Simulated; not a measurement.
Entries from a set of simulations; values are calculated unless marked as measured.

## Quasi-harmonic thermodynamics of GaP (F-43m)

The structure is cubic, space group F-43m (No. 216). The conventional cell has a = 5.555 Å, b = 5.555 Å, c = 5.555 Å, α = 90.00°, β = 90.00°, γ = 90.00°. Ga has 4 P at 2.41 Å nearest. Nearest to P lie 4 Ga at 2.41 Å. Farther neighbours are not listed.

```xyz
2
Lattice="0.0000 2.7775 2.7775 2.7775 0.0000 2.7775 2.7775 2.7775 0.0000" Properties=species:S:1:pos:R:3 pbc="T T T"
Ga    0.0000    0.0000    0.0000
P     1.3887    1.3887    1.3887
```

- method: DFT RPBE, scalar-relativistic, plane waves, PAW
- program: unnamed code
- settings of one run: cutoff 487.2 eV, 8×8×8 k-mesh, fixed occupations, highest temperature 800 K, 4×4×4 q-mesh
- cost: 5 runs, 7.8 min in all on 4 threads of Arm Neoverse V2, shared host (the runs of this entry)
- notes: The program’s warnings: phonon interpolation lacks quadrupole term and thermal expansion settings.
- settings of these figures: RPBE, 487.2 eV, k 8×8×8, q 4×4×4
- volume expansion coefficient at 298 K: 20.45 1e-6/K
- C_P at 298 K: 22.22 J/mol-atom/K
- entropy at 298 K: 27.18 J/mol-atom/K
- isothermal bulk modulus at 298 K: 67.99 GPa
- Grüneisen parameter at 298 K: 0.8185
- volume at 298 K: 21.61 Å³/atom
- principal linear expansion coefficients at 298 K: 6.818, 6.818, 6.818 1e-6/K

Near room temperature GaP expands by 20.5 × 10⁻⁶/K in volume by RPBE, with C_P = 22.2 J/(mol K) per mole of atoms and B_T = 68.0 GPa. C_P at room temperature is 89 % of the classical 3R an atom, so the stiffest modes are still partly frozen out.

[Logs are printed without paths, hosts, clocks, repeated set-up lines and the standing remarks that a program may print on its own settings, such as how far it seeks lower states.]

[Hosts, paths, dates, database ids (printed as entryN), source tags and the programs' standing remarks are cut or masked in the printed files.]

[A step with changed settings may run another functional than the one named; its input shows which.]
